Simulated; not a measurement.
# AlRu (Pm-3m): energy less the reference against strain, fitted and tested on a withheld row

System: AlRu (Pm-3m), 1 Al and 1 Ru in the cell. From the study “AlRu (Pm-3m) under uniaxial strain along [110]”.

Method: DFT PBEsol, scalar-relativistic, plane waves, PAW; PAW set soft_1. Settings shared by all rows: cutoff 420 eV. The runs are without spin polarisation, although the cell has an odd electron count. The PAW files were made for PBE; the program adapts parts of them to the functional of the run, but their partial waves stay those of PBE, an approximation that was not tested in this session. Only the zone centre was solved, so an instability at another wavevector cannot show here.

Stress is positive in compression; energies are extrapolated to zero smearing, and E0 is that at rest; the edges not held and the atoms are relaxed in each cell; all runs use 16×16×16 k points and Methfessel-Paxton smearing of 0.2 eV.

Results; the value marked ? is withheld:

```tsv
strain (%)	energy less the reference (meV/atom)
-4	21.05
-3	11.69
-2	5.13
-1	1.26
0	0.00
1	?
2	4.84
3	10.70
4	18.68
```

Fit the rows given and predict the energy less the reference at strain = 1 %.

**Law.** Counted from rest, the energy starts with the square of the strain, and a cubic term holds the first anharmonic part. In symbols, E = c2 x² + c3 x³, x in %, with energy less the reference in meV/atom.

**Fit.** Least squares on 7 rows gives c2 = 1.2423 and c3 = -0.018483.

```tsv
strain (%)	computed	fit	computed − fit
-4	21.05	21.060	-0.010
-3	11.69	11.680	0.010
-2	5.13	5.117	0.013
-1	1.26	1.261	-0.001
2	4.84	4.821	0.019
3	10.70	10.682	0.018
4	18.68	18.694	-0.014
```

The cubic term is negative, so stretching costs less than compression of the same size.

**Prediction.** At strain = 1 % the law predicts 1.224 meV/atom. The computed value is 1.23 meV/atom, within one unit of its last digit of the prediction. The row lies between fitted rows, so this is an interpolation. The miss is of the size of the rounding of the printed values.

Measured cost of this study's runs, whether or not they are used above (PBEsol, AlRu, 2 atoms, cutoff 420 eV), all on 4 threads of Intel Xeon Platinum 8488C (Sapphire Rapids), shared host:

| run | k-mesh | runs | wall time |
| --- | --- | --- | --- |
| cell relaxation | 14×14×14 | 1 | 2.4 s |
| cell relaxation | 16×16×16 | 9 | 2.8 to 12 s each |
| DFPT phonons | 16×16×16 | 9 | 7.7 to 30 s each |

[Logs are printed without paths, hosts, clocks, repeated set-up lines and the standing remarks that a program may print on its own settings, such as how far it seeks lower states.]

[Hosts, paths, dates, database ids (printed as entryN), source tags and the programs' standing remarks are cut or masked in the printed files.]
